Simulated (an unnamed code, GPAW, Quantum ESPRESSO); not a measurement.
# Angle-resolved view of monolayer VCl2O, part 2 of 3

How far below the vacuum do the levels of monolayer VCl2O lie, and where along the normal do they sit?

unnamed code, Quantum ESPRESSO 7.5 and GPAW 26.7.0; DFT, LDA+U, plane-wave PAW, default files, scalar-relativistic (the session's first sound run).

So far, ionisation potential, upper face (eV): step 3 (relaxation) 7.66.

### 4. Bands by layer (continued)

The DOS has structure finer than the step of the table below, so its rows give means over 1 eV, whole bins alone (the curve runs from -19.0 to 8.44 eV). Peaks (eV: height): total -13.5: 8.32, -3.5: 6.18, -1.4: 5.95, -0.5: 6.95; Cl 3p -3.5: 2.95, -2.4: 3.55, -1.4: 4.94, -0.5: 5.17; O 2p -5.2: 1.04, -3.5: 2.02, -2.7: 1.64, -0.5: 1.36; V 3d -0.1: 1.46, 2.9: 2.66, 3.5: 3.64, 4.1: 3.43.

* holds the states left over by the projection beside any projected weight of its own. DOS against E, zero at the valence-band maximum; means over each step; 7 of 8 lines; values in states/eV/cell:

| E (eV) | total | Cl 3p | O 2p | V 3d | V 4p* | V 4s | Cl 3s |
| --- | --- | --- | --- | --- | --- | --- | --- |
| -18 | 1.6e-5 | 0 | 0 | 0 | 0 | 2.5e-6 | 0 |
| -17 | 1.03 | 0.00539 | 9.1e-4 | 0.0899 | 0.0103 | 0.113 | 0.0100 |
| -16 | 0.970 | 0.00592 | 9.4e-4 | 0.0307 | 0.0245 | 0.0331 | 0.00395 |
| -15 | 6.4e-5 | 0 | 0 | 0 | 1.9e-6 | 0 | 0 |
| -14 | 2.13 | 0.0123 | 0.00936 | 0.0530 | 0.00589 | 0.127 | 1.89 |
| -13 | 1.87 | 0.00816 | 0.00459 | 0.0610 | 0.00469 | 0.00804 | 1.78 |
| -12 | 0 | 0 | 0 | 0 | 0 | 0 | 0 |
| -11 | 0 | 0 | 0 | 0 | 0 | 0 | 0 |
| -10 | 0 | 0 | 0 | 0 | 0 | 0 | 0 |
| -9 | 0 | 0 | 0 | 0 | 0 | 0 | 0 |
| -8 | 0 | 0 | 0 | 0 | 0 | 0 | 0 |
| -7 | 0 | 0 | 0 | 0 | 0 | 0 | 0 |
| -6 | 0.153 | 0.00484 | 0.0976 | 0.0434 | 6.4e-4 | 0.00574 | 4.1e-4 |
| -5 | 0.649 | 0.0427 | 0.411 | 0.160 | 0.00704 | 0.0189 | 0.00164 |
| -4 | 3.54 | 1.49 | 1.18 | 0.717 | 0.0460 | 0.0667 | 0.0334 |
| -3 | 4.18 | 2.11 | 1.21 | 0.697 | 0.0591 | 0.0574 | 0.0422 |
| -2 | 3.81 | 2.29 | 0.837 | 0.587 | 0.0439 | 0.0146 | 0.0295 |
| -1 | 4.43 | 3.39 | 0.622 | 0.362 | 0.0291 | 0.00785 | 0.00756 |
| 0 | 2.24 | 1.32 | 0.298 | 0.603 | 0.0108 | 0.00615 | 8.8e-4 |
| 1 | 7.1e-4 | 3.7e-5 | 1.0e-4 | 5.7e-4 | 7.0e-6 | 0 | 0 |
| 2 | 0.745 | 0.0927 | 0.1000 | 0.541 | 0.00827 | 6.7e-4 | 0.00155 |
| 3 | 2.47 | 0.244 | 0.302 | 1.85 | 0.0532 | 0.00416 | 0.0129 |
| 4 | 4.01 | 0.507 | 0.415 | 2.90 | 0.0944 | 0.0184 | 0.0443 |
| 5 | 0.988 | 0.139 | 0.127 | 0.595 | 0.0505 | 0.0353 | 0.0196 |
| 6 | 0.775 | 0.121 | 0.133 | 0.375 | 0.0564 | 0.0608 | 0.0225 |
| 7 | 0.405 | 0.00461 | 0.00456 | 0.0143 | 0.315 | 0.0486 | 0.00782 |

Simulated valence spectra by photon energy, shown to 13 eV, since a deeper line would dwarf them at some energies; the 100 % can be that line's tail at the edge; this run's widths, added to any smearing of the DOS itself: Gaussian 0.35 eV, Lorentzian 0.05 eV plus 0.05 an eV of depth. Table of intensity by binding energy, zero at the valence-band maximum; values in % of the maximum within 13 eV:

| binding energy (eV) | 21.2 eV | 150 eV | 1486.7 eV | 2984.3 eV | 8047.8 eV |
| --- | --- | --- | --- | --- | --- |
| -1.0 | 1.01 | 1.24 | 0.976 | 0.562 | 0.326 |
| -0.5 | 2.22 | 3.02 | 1.93 | 0.993 | 0.476 |
| 0.0 | 27.4 | 47.2 | 22.0 | 9.61 | 3.19 |
| 0.5 | 98.4 | 98.7 | 73.6 | 34.1 | 11.3 |
| 1.0 | 70.4 | 67.9 | 54.6 | 25.7 | 8.79 |
| 1.5 | 72.5 | 71.5 | 57.0 | 27.3 | 10.0 |
| 2.0 | 60.8 | 69.3 | 46.0 | 22.4 | 9.17 |
| 2.5 | 82.6 | 97.4 | 60.7 | 29.3 | 11.7 |
| 3.0 | 54.4 | 66.0 | 40.4 | 20.5 | 9.49 |
| 3.5 | 72.0 | 87.6 | 52.8 | 27.0 | 12.8 |
| 4.0 | 49.3 | 67.3 | 35.4 | 18.0 | 8.71 |
| 4.5 | 18.3 | 26.4 | 12.8 | 6.72 | 3.54 |
| 5.0 | 10.4 | 17.1 | 5.91 | 3.23 | 1.99 |
| 5.5 | 7.93 | 13.8 | 4.37 | 2.48 | 1.67 |
| 6.0 | 2.39 | 4.09 | 2.02 | 1.35 | 1.03 |
| 6.5 | 1.00 | 1.70 | 1.48 | 1.13 | 0.944 |
| 7.0 | 0.643 | 1.18 | 1.41 | 1.16 | 1.02 |
| 7.5 | 0.467 | 0.957 | 1.47 | 1.27 | 1.14 |
| 8.0 | 0.360 | 0.859 | 1.61 | 1.43 | 1.32 |
| 8.5 | 0.288 | 0.829 | 1.83 | 1.67 | 1.57 |
| 9.0 | 0.237 | 0.851 | 2.15 | 2.00 | 1.90 |
| 9.5 | 0.198 | 0.926 | 2.62 | 2.48 | 2.38 |
| 10.0 | 0.169 | 1.07 | 3.31 | 3.17 | 3.06 |
| 10.5 | 0.146 | 1.30 | 4.37 | 4.22 | 4.11 |
| 11.0 | 0.128 | 1.71 | 6.12 | 5.96 | 5.84 |
| 11.5 | - | 2.45 | 9.29 | 9.12 | 8.98 |
| 12.0 | - | 4.04 | 16.0 | 15.9 | 15.7 |
| 12.5 | - | 8.39 | 34.7 | 34.6 | 34.4 |

Maxima picked by a test of local sharpness, so broad peaks and shoulders can be missing; peaks within 0.45 eV of a curve's cut are left out. Valence peaks, by row:

| photon energy (eV) | binding energy (eV) | height (% of the maximum within 13 eV) | main shell | its share (%) |
| --- | --- | --- | --- | --- |
| 21.2 | 5.133 | 11.1 | O 2p | 67.62 |
| 21.2 | 3.483 | 72.6 | Cl 3p | 66.6 |
| 21.2 | 2.433 | 83.83 | Cl 3p | 73.11 |
| 21.2 | 1.333 | 84.48 | Cl 3p | 88.15 |
| 21.2 | 0.5334 | 100 | Cl 3p | 83.34 |
| 150 | 16.48 | 27.87 | O 2s | 88.14 |
| 150 | 13.53 | 47.63 | Cl 3s | 90.05 |
| 150 | 5.183 | 18.85 | O 2p | 49.4 |
| 150 | 3.483 | 88.1 | Cl 3p | 42.4 |
| 150 | 2.433 | 98.22 | Cl 3p | 48.21 |
| 150 | 1.333 | 80.16 | Cl 3p | 71.78 |
| 150 | 0.4834 | 100 | Cl 3p | 63.9 |
| 1487 | 16.38 | 53.41 | O 2s | 88.12 |
| 1487 | 13.53 | 204.9 | Cl 3s | 97.59 |
| 1487 | 3.483 | 53.33 | Cl 3p | 74.68 |
| 1487 | 2.433 | 61.84 | Cl 3p | 81.63 |
| 1487 | 1.333 | 66.59 | Cl 3p | 92.11 |
| 1487 | 0.5334 | 74.82 | Cl 3p | 91.75 |
| 2984 | 16.38 | 40.65 | O 2s | 84.71 |
| 2984 | 13.53 | 205.1 | Cl 3s | 98.12 |
| 2984 | 3.483 | 27.24 | Cl 3p | 68.33 |
| 2984 | 2.433 | 29.78 | Cl 3p | 79.23 |
| 2984 | 1.333 | 31.56 | Cl 3p | 90.82 |
| 2984 | 0.5334 | 34.73 | Cl 3p | 92.39 |
| 8048 | 16.38 | 29.36 | O 2s | 78.4 |
| 8048 | 13.53 | 205.3 | Cl 3s | 98.42 |
| 8048 | 3.483 | 12.94 | Cl 3p | 45.45 |
| 8048 | 2.433 | 11.83 | Cl 3p | 63.01 |
| 8048 | 1.333 | 11.09 | Cl 3p | 81.63 |
| 8048 | 0.5334 | 11.49 | Cl 3p | 88.2 |

From the valence-band maximum. The planar mean, electrostatic potential by z:

| z (Å) | planar mean, electrostatic potential (eV) |
| --- | --- |
| 0.0 | 7.65 |
| 0.5 | 7.65 |
| 1.0 | 7.65 |
| 1.5 | 7.65 |
| 2.0 | 7.65 |
| 2.5 | 7.65 |
| 3.0 | 7.65 |
| 3.5 | 7.65 |
| 4.0 | 7.65 |
| 4.5 | 7.65 |
| 5.0 | 7.64 |
| 5.5 | 7.61 |
| 6.0 | 7.45 |
| 6.5 | 6.51 |
| 7.0 | 1.74 |
| 7.5 | -2.73 |
| 8.0 | -0.754 |
| 8.5 | -1.43 |
| 9.0 | -8.49 |
| 9.5 | -6.59 |
| 10.0 | 0.359 |
| 10.5 | -2.09 |
| 11.0 | -1.79 |
| 11.5 | 4.22 |
| 12.0 | 7.07 |
| 12.5 | 7.54 |
| 13.0 | 7.63 |
| 13.5 | 7.64 |
| 14.0 | 7.65 |
| 14.5 | 7.65 |
| 15.0 | 7.65 |
| 15.5 | 7.65 |
| 16.0 | 7.65 |
| 16.5 | 7.65 |
| 17.0 | 7.65 |
| 17.5 | 7.65 |
| 18.0 | 7.65 |

The intensity has structure finer than the step of the table below, so its rows give means over 1 eV, whole bins alone (the curve runs from -19.0 to 1.44 eV). Peaks (eV: height): Cl K-beta -1.1: 99.9; Cl K-beta, E along x -0.7: 175; Cl K-beta, E along y -2.7: 107; Cl K-beta, E along z -1.8: 107; Cl L2,3 -13.6: 99.7.

Shapes are the site's partial DOS without matrix elements, which overweights lines from ligand s bands. The intensity by emission energy less the core level's binding energy, zero at the valence-band maximum; means over each step; 7 of 10 lines; values in % of the unpolarised maximum:

| emission energy less the core level's binding energy (eV) | Cl K-beta | Cl K-beta, E along x | Cl K-beta, E along y | Cl K-beta, E along z | Cl L2,3 | V L-alpha | O K |
| --- | --- | --- | --- | --- | --- | --- | --- |
| -18 | 0.255 | 0.236 | 0.251 | 0.277 | 1.26 | 2.45 | 0.110 |
| -17 | 0.360 | 0.356 | 0.338 | 0.385 | 2.27 | 6.66 | 0.166 |
| -16 | 0.414 | 0.452 | 0.368 | 0.423 | 4.39 | 5.22 | 0.201 |
| -15 | 0.442 | 0.389 | 0.399 | 0.538 | 14.8 | 2.97 | 0.260 |
| -14 | 0.629 | 0.415 | 0.542 | 0.931 | 70.0 | 6.46 | 0.630 |
| -13 | 0.667 | 0.462 | 0.618 | 0.922 | 65.6 | 6.05 | 0.592 |
| -12 | 0.604 | 0.493 | 0.623 | 0.696 | 12.8 | 1.80 | 0.342 |
| -11 | 0.690 | 0.586 | 0.742 | 0.741 | 3.89 | 0.946 | 0.369 |
| -10 | 0.868 | 0.734 | 0.955 | 0.915 | 1.91 | 0.857 | 0.480 |
| -9 | 1.16 | 0.959 | 1.30 | 1.22 | 1.14 | 1.01 | 0.690 |
| -8 | 1.65 | 1.33 | 1.90 | 1.74 | 0.766 | 1.45 | 1.13 |
| -7 | 2.62 | 2.01 | 3.09 | 2.75 | 0.558 | 2.82 | 2.54 |
| -6 | 5.14 | 3.77 | 6.30 | 5.36 | 0.469 | 11.8 | 14.4 |
| -5 | 15.1 | 10.2 | 19.2 | 15.9 | 0.606 | 33.2 | 38.6 |
| -4 | 47.2 | 26.2 | 64.6 | 50.9 | 1.74 | 81.5 | 81.3 |
| -3 | 74.2 | 36.7 | 102 | 84.2 | 2.15 | 95.8 | 94.9 |
| -2 | 87.9 | 69.9 | 88.6 | 105 | 1.55 | 81.0 | 70.8 |
| -1 | 97.1 | 150 | 58.8 | 81.9 | 0.620 | 63.3 | 51.6 |
| 0 | 53.9 | 103 | 26.8 | 32.1 | 0.223 | 69.7 | 27.2 |

The spectra weight each projected shell by its atomic cross section (Dirac–Hartree–Slater) and angular factor, for linear light with the analyser at 0° from the polarisation. Broadening, on top of any smearing of the DOS itself: a Gaussian of 0.35 eV and a Lorentzian of 0.05 eV plus 0.05 times the binding energy (full widths), Fermi edge at 20 K. Each atom is damped by exp[−depth/(λ cos θ)], θ = 0° from the normal, λ from the universal curve. Curves are cut 10 eV under the photon energy, above any shell that the free atom's threshold puts out of reach, or at the lower edge of the window: 11.2 eV at 21.2 eV, 19 eV at 150 eV, 19 eV at 1486.7 eV, 19 eV at 2984.3 eV and 19 eV at 8047.8 eV. A star in tables and legends marks shells that hold the states left over by the projection (0.5 % of the filled ones), a stand-in for orbitals that the files don't project on. Dipole terms alone, which is rough above 3 keV; no background, satellites or final-state effects.

Share of each shell in the spectrum's area (%), by photon energy:

| shell | 21.2 eV | 150 eV | 1486.7 eV | 2984.3 eV | 8047.8 eV |
| --- | --- | --- | --- | --- | --- |
| Cl 3s | 0.0 | 13.2 | 47.9 | 62.6 | 77.1 |
| Cl 3p | 73.2 | 36.1 | 30.0 | 18.2 | 7.1 |
| V 4s | 0.0 | 0.3 | 1.2 | 1.7 | 2.5 |
| V 3d | 6.0 | 22.9 | 2.8 | 1.0 | 0.2 |
| O 2s | 0.0 | 11.1 | 16.5 | 15.7 | 12.9 |
| O 2p | 20.7 | 16.3 | 1.5 | 0.6 | 0.2 |

Cross sections used, in Mb an electron:

| shell | 21.2 eV | 150 eV | 1486.7 eV | 2984.3 eV | 8047.8 eV |
| --- | --- | --- | --- | --- | --- |
| Cl 3s | - | 0.079 | 0.0012 | 2.5e-4 | 2.0e-5 |
| Cl 3p | 2.7 | 0.088 | 3.8e-4 | 4.2e-5 | 1.4e-6 |
| V 4s | 0.075 | 0.013 | 2.5e-4 | 5.8e-5 | 5.5e-6 |
| V 3d | 2.0 | 0.22 | 1.4e-4 | 8.9e-6 | 1.3e-7 |
| O 2s | - | 0.15 | 9.4e-4 | 1.4e-4 | 7.3e-6 |
| O 2p | 2.7 | 0.098 | 6.3e-5 | 4.7e-6 | 9.4e-8 |

Regions along c: top from 10.4 to 14.8 Å, middle from 8.6 to 9.8 Å.

States with weight above 0.08 nearest the zero at X of the zone, within the window kept, -5.6 to 4.5 eV (levels that the program groups as degenerate share a row):

| E (eV) | weight, total | weight, top | weight, middle | spin |
| --- | --- | --- | --- | --- |
| -2.16 | 1.00 | 0.37 | 0.08 | up |
| -2.12 | 1.00 | 0.37 | 0.08 | down |
| -2.12 | 1.00 | 0.28 | 0.19 | down |
| -1.27 | 1.00 | 0.32 | 0.07 | up |
| -1.24 | 1.00 | 0.32 | 0.07 | down |
| -0.91 | 1.00 | 0.38 | 0.06 | up |
| -0.89 | 1.00 | 0.38 | 0.05 | down |
| -0.69 | 1.00 | 0.14 | 0.46 | up |
| -0.55 | 1.00 | 0.28 | 0.27 | down |
| -0.52 | 1.00 | 0.29 | 0.27 | up |

States with weight above 0.08 nearest the zero at Γ of the zone, within the window kept, -5.6 to 4.5 eV (levels that the program groups as degenerate share a row):

| E (eV) | weight, total | weight, top | weight, middle | spin |
| --- | --- | --- | --- | --- |
| -1.32 | 1.00 | 0.27 | 0.19 | up |
| -1.21 | 1.00 | 0.26 | 0.18 | down |
| -0.93 | 1.00 | 0.17 | 0.40 | up |
| -0.87 | 1.00 | 0.34 | 0.11 | down |
| -0.86 | 1.00 | 0.30 | 0.16 | up |
| -0.67 | 1.00 | 0.24 | 0.40 | up |
| -0.60 | 1.00 | 0.27 | 0.33 | down |
| -0.36 | 1.00 | 0.31 | 0.25 | down |
| -0.17 | 1.00 | 0.27 | 0.32 | up |
| 1.84 | 1.00 | 0.04 | 0.87 | up |

States with weight above 0.08 nearest the zero at Y of the zone, within the window kept, -5.6 to 4.5 eV (levels that the program groups as degenerate share a row):

| E (eV) | weight, total | weight, top | weight, middle | spin |
| --- | --- | --- | --- | --- |
| -1.64 | 1.00 | 0.15 | 0.52 | up |
| -1.47 | 1.00 | 0.16 | 0.50 | down |
| -1.22 | 1.00 | 0.10 | 0.57 | up |
| -1.21 | 1.00 | 0.12 | 0.54 | down |
| -0.84 | 1.00 | 0.30 | 0.20 | down |
| -0.82 | 1.00 | 0.27 | 0.28 | up |
| -0.28 | 1.00 | 0.41 | 0.01 | down |
| -0.26 | 1.00 | 0.41 | 0.01 | up |
| -0.23 | 1.00 | 0.03 | 0.81 | up |
| 1.69 | 1.00 | 0.04 | 0.71 | up |

States with weight above 0.08 nearest the zero at S of the zone, within the window kept, -5.6 to 4.5 eV (levels that the program groups as degenerate share a row):

| E (eV) | weight, total | weight, top | weight, middle | spin |
| --- | --- | --- | --- | --- |
| -2.63 | 1.00 | 0.29 | 0.21 | down |
| -2.40 | 1.00 | 0.28 | 0.18 | up |
| -2.33 | 1.00 | 0.28 | 0.17 | down |
| -2.18 | 1.00 | 0.28 | 0.19 | up |
| -2.02 | 1.00 | 0.30 | 0.15 | down |
| -1.47 | 1.00 | 0.38 | 0.04 | up |
| -1.47 | 1.00 | 0.37 | 0.04 | down |
| -0.51 | 1.00 | 0.31 | 0.28 | down |
| -0.48 | 1.00 | 0.32 | 0.27 | up |
| -0.24 | 1.00 | 0.03 | 0.81 | up |

The largest force component on a free atom is 0.067 eV/Å. The relaxation held a dispersion term that this run leaves out, so the two needn't agree; the term doesn't enter the levels.

### 5. With PBEsol

This step: DFT, PBEsol+U, plane-wave PAW, default files, scalar-relativistic (unnamed code).

The run is repeated with PBEsol on the same cell, to see how much the levels hang on the functional.

File input.yaml:

```yaml
crystal:
  lattice:
    - [3.6084071772, 0.0, 0.0]
    - [0.0, 3.3582413532, 0.0]
    - [0.0, 0.0, 18.3096771958]
  atoms:
    - { symbol: Cl, position: [0.4983542681, 0.0, 0.5887999373] }
    - { symbol: V, position: [0.4367429434, 0.5, 0.5], spin: 2.0 }
    - { symbol: O, position: [0.9818632705, 0.5, 0.5] }
    - { symbol: Cl, position: [0.4983542681, 0.0, 0.4112000627] }
magnetization:
  spin_polarized: true
kpoints:
  mp_grid: { grid: [8, 8, 1] }
scf:
  occupations: { method: fermi_dirac, width: 0.02 }
  n_extra_bands: 8
hamiltonian:
  xc: pbesol
  pseudopotentials: { kind: paw }
  hubbard: [{ species: V, l: d, u_eff: 3.25 }]
output:
  forces: true
  write_potential: true
  volumetric_format: []
  eigenstates:
    kpoints:
      - [0.5, 0.0, 0.0]
      - [0.45833333, 0.0, 0.0]
      - [0.41666667, 0.0, 0.0]
      - [0.375, 0.0, 0.0]
      - [0.33333333, 0.0, 0.0]
      - [0.29166667, 0.0, 0.0]
      # [... 40 more points ...]
      - [0.5, 0.08333333, 0.0]
      - [0.5, 0.04166667, 0.0]
    e_range: [-8.0, 6.0]
    unfold:
      supercell_matrix: [[1, 0, 0], [0, 1, 0], [0, 0, 1]]
      layers:
        axis: 3
        edges: [0.192737, 0.4334, 0.46723, 0.53277, 0.566599, 0.807263]
```

The run is started by

```console
dft run input.yaml --threads 4 --pin off --max-ram 12288MiB --backend cpu --events-out ev --progress --plain --runs-dir out
```

It took 13 s on 4 threads of AMD EPYC 9R14 (Zen 4), shared host; peak memory 0.83 GiB; 49 s of CPU time.

This step gave:

```
free energy                                                         : -5568.8616 eV
Fermi energy                                                        : -2.817 eV
absolute magnetization                                              : 1.410 μB
site moments                                                        : -0.01972, 0.7423, -0.1157, -0.01972 μB
gap on the k-mesh                                                   : 1.830 eV
ionisation potential, upper face                                    : 7.551 eV
upper vacuum level less the lowest empty level (Kohn–Sham affinity) : 5.721 eV
ionisation potential, lower face                                    : 7.551 eV
```

A(k,E), total, spin up over k along the path and E. Zero: valence-band maximum.

Ten even steps from '0' (0.04 eV⁻¹) to '9' (3.57 eV⁻¹), each cell a mean:
```
111113100000001123322222111111
985334555444444454335788887789
236521223344333311255322234332
001353111111111113621000000000
000025544455544454100000000000
000001233333333321000000000000
000000000000001100000000000000
000000000000000000000000000000
001111122222222211111111122110
445557767886667798666665433554
888888998667776644432223565458
555776667755666643234444446665
455434577667667776654444322554
666667999854433465678876324446
332235322464211124222344674343
112442100126766666744445777521
665442222233444444675444456666
222422222110012333344443211112
113100000000000000023211111111
320000000000000000001333333333
000000000000000000000000000000
000000000000000000000000000000
```
Columns: k along the path (Å⁻¹) from 0 to 3.61; rows upwards: E (eV) from -6.76 to 4.67.

Peaks of A(k,E) at the labelled points: for each region the eleven nearest the zero at most, each over 6 % of that point's highest, and the highest may be left out; weight and spread sum the levels within three half widths or 0.3 eV, so near peaks share levels. Peaks of the spectral function, the first 40 of 106 rows:

| point | weight on | E (eV) | A (1/eV) | weight near the peak | rms spread of levels (eV) |
| --- | --- | --- | --- | --- | --- |
| X | total | -5.44 | 2.859 | 2 | 0.086 |
| X | total | -4 | 4.985 | 3 | 0.034 |
| X | total | -3.2 | 2.536 | 2 | 0.266 |
| X | total | -2.6 | 4.262 | 6 | 0.268 |
| X | total | -2.06 | 6.344 | 5 | 0.212 |
| X | total | -1.12 | 4.906 | 5 | 0.195 |
| X | total | -0.78 | 6.139 | 7 | 0.283 |
| X | total | 3.46 | 2.52 | 4 | 0.22 |
| X | total | 3.9 | 5.277 | 5 | 0.305 |
| X | total | 4.66 | 3.936 | 3 | 0.157 |
| X | top | -4 | 0.793 | 0.471 | 0.033 |
| X | top | -3.22 | 0.547 | 0.269 | 0.105 |
| X | top | -2.06 | 1.935 | 1.286 | 0.095 |
| X | top | -1.12 | 1.529 | 1.53 | 0.184 |
| X | top | -0.82 | 1.862 | 2.096 | 0.282 |
| X | top | 3.88 | 0.373 | 0.434 | 0.35 |
| X | top | 4.36 | 0.323 | 0.366 | 0.268 |
| X | middle | -5.44 | 2.49 | 1.801 | 0.086 |
| X | middle | -4 | 2.148 | 1.283 | 0.034 |
| X | middle | -2.64 | 2.916 | 2.534 | 0.291 |
| X | middle | -0.68 | 1.265 | 1.237 | 0.234 |
| X | middle | -0.48 | 1.25 | 1.102 | 0.154 |
| X | middle | 3.92 | 4.015 | 3.497 | 0.279 |
| X | middle | 4.68 | 3.268 | 2.365 | 0.146 |
| Γ | total | -4.24 | 1.872 | 1 | 0 |
| Γ | total | -3.48 | 2.092 | 1 | 0 |
| Γ | total | -2.2 | 9.285 | 8 | 0.154 |
| Γ | total | -0.78 | 6.842 | 8 | 0.296 |
| Γ | total | 2 | 2.193 | 2 | 0.224 |
| Γ | total | 2.44 | 2.478 | 3 | 0.367 |
| Γ | total | 3.24 | 4.166 | 5 | 0.363 |
| Γ | total | 3.8 | 3.977 | 5 | 0.409 |
| Γ | total | 4.38 | 2.922 | 4 | 0.329 |
| Γ | top | -4.24 | 0.346 | 0.182 | 0 |
| Γ | top | -3.48 | 0.467 | 0.24 | 0 |
| Γ | top | -2.2 | 1.457 | 1.185 | 0.146 |
| Γ | top | -0.76 | 1.829 | 2.133 | 0.3 |
| Γ | top | 2.42 | 0.215 | 0.155 | 0.272 |
| Γ | top | 3.26 | 0.337 | 0.432 | 0.313 |
| Γ | top | 3.82 | 0.486 | 0.569 | 0.405 |

From the valence-band maximum. Table of planar mean, electrostatic potential by z:

| z (Å) | planar mean, electrostatic potential (eV) |
| --- | --- |
| 0.0 | 7.55 |
| 0.5 | 7.55 |
| 1.0 | 7.55 |
| 1.5 | 7.55 |
| 2.0 | 7.55 |
| 2.5 | 7.55 |
| 3.0 | 7.55 |
| 3.5 | 7.55 |
| 4.0 | 7.55 |
| 4.5 | 7.55 |
| 5.0 | 7.54 |
| 5.5 | 7.52 |
| 6.0 | 7.36 |
| 6.5 | 6.43 |
| 7.0 | 1.69 |
| 7.5 | -2.72 |
| 8.0 | -0.817 |
| 8.5 | -1.50 |
| 9.0 | -8.52 |
| 9.5 | -6.65 |
| 10.0 | 0.274 |
| 10.5 | -2.11 |
| 11.0 | -1.79 |
| 11.5 | 4.15 |
| 12.0 | 6.99 |
| 12.5 | 7.45 |
| 13.0 | 7.53 |
| 13.5 | 7.55 |
| 14.0 | 7.55 |
| 14.5 | 7.55 |
| 15.0 | 7.55 |
| 15.5 | 7.55 |
| 16.0 | 7.55 |
| 16.5 | 7.55 |
| 17.0 | 7.55 |
| 17.5 | 7.55 |
| 18.0 | 7.55 |

Levels are drawn here with a half width of 0.2 eV, so heights of A(k,E) don't compare between steps with other widths.

Side by side:

| quantity | this run | base run | difference |
| --- | --- | --- | --- |
| ionisation potential, upper face (eV) | 7.5513 | 7.6467 | -0.0954 |
| upper vacuum level less the lowest empty level (Kohn–Sham affinity) (eV) | 5.7215 | 5.9601 | -0.239 |
| gap on the k-mesh (eV) | 1.8298 | 1.6866 | 0.143 |

One result that differs is the gap on the k-mesh, 1.83 eV against 1.69 eV.

The cell carries a net spin moment of 1.00 μB and an absolute one of 1.41 μB.

### 6. The same cell in Quantum ESPRESSO

This step: DFT, LDA+U, plane waves, ultrasoft GBRV pseudopotentials, scalar-relativistic (Quantum ESPRESSO 7.5).

The main run's cell is run in Quantum ESPRESSO, with other potentials, to see which digits hang on the program.

File scf.in:

```
&control
  calculation = 'scf'
  prefix = 'pes'
  outdir = './tmp'
  pseudo_dir = './pp'
  tprnfor = .true.
/
&system
  ibrav = 0
  nat = 4
  ntyp = 3
  ecutwfc = 40.0
  ecutrho = 200.0
  occupations = 'smearing'
  nbnd = 25
  smearing = 'fd'
  degauss = 0.00147
  nspin = 2
  starting_magnetization(2) = 0.154
/
&electrons
  conv_thr = 2.4e-08
  mixing_beta = 0.3
  electron_maxstep = 120
  mixing_mode = 'local-TF'
/
ATOMIC_SPECIES
Cl 35.4500 cl_lda_v1.4.uspp.F.UPF
V 50.9415 v_lda_v1.4.uspp.F.UPF
O 15.9990 o_lda_v1.2.uspp.F.UPF
CELL_PARAMETERS angstrom
 3.608407177 -0.000000000 0.000000000
 -0.000000000 3.358241353 -0.000000000
 0.000000000 -0.000000000 18.309677196
ATOMIC_POSITIONS crystal
Cl 0.498354268 -0.000000000 0.588799937
V 0.436742943 0.500000000 0.500000000
O 0.981863270 0.500000000 0.500000000
Cl 0.498354268 0.000000000 0.411200063
K_POINTS automatic
8 8 1 0 0 0
HUBBARD (ortho-atomic)
U V-3d 3.25
```

The run is started by

```console
OMP_NUM_THREADS=1 mpirun -n 4 pw.x -nk 4 -in scf.in > scf.out
```

Numbers from this step:

```yaml
free_energy: -3320.4232 eV
fermi_energy: -3.154 eV
absolute_magnetization: 1.39 μB
site_moments: -0.0196, 0.744, -0.1086, -0.0196 μB
gap_on_the_k_mesh: 1.677 eV
```

The cell carries a net spin moment of 1.00 μB and an absolute one of 1.39 μB.

(Part 2 of 3 ends here.)

[Logs are printed without paths, hosts, clocks, repeated set-up lines and the standing remarks that a program may print on its own settings, such as how far it seeks lower states.]

[Hosts, paths, dates, database ids (printed as entryN), source tags and the programs' standing remarks are cut or masked in the printed files.]

[Maps of the electrostatic potential energy from the unnamed code leave out the sawtooth potential of an applied field or a dipole correction, so their vacuum need not be flat; work functions include it.]
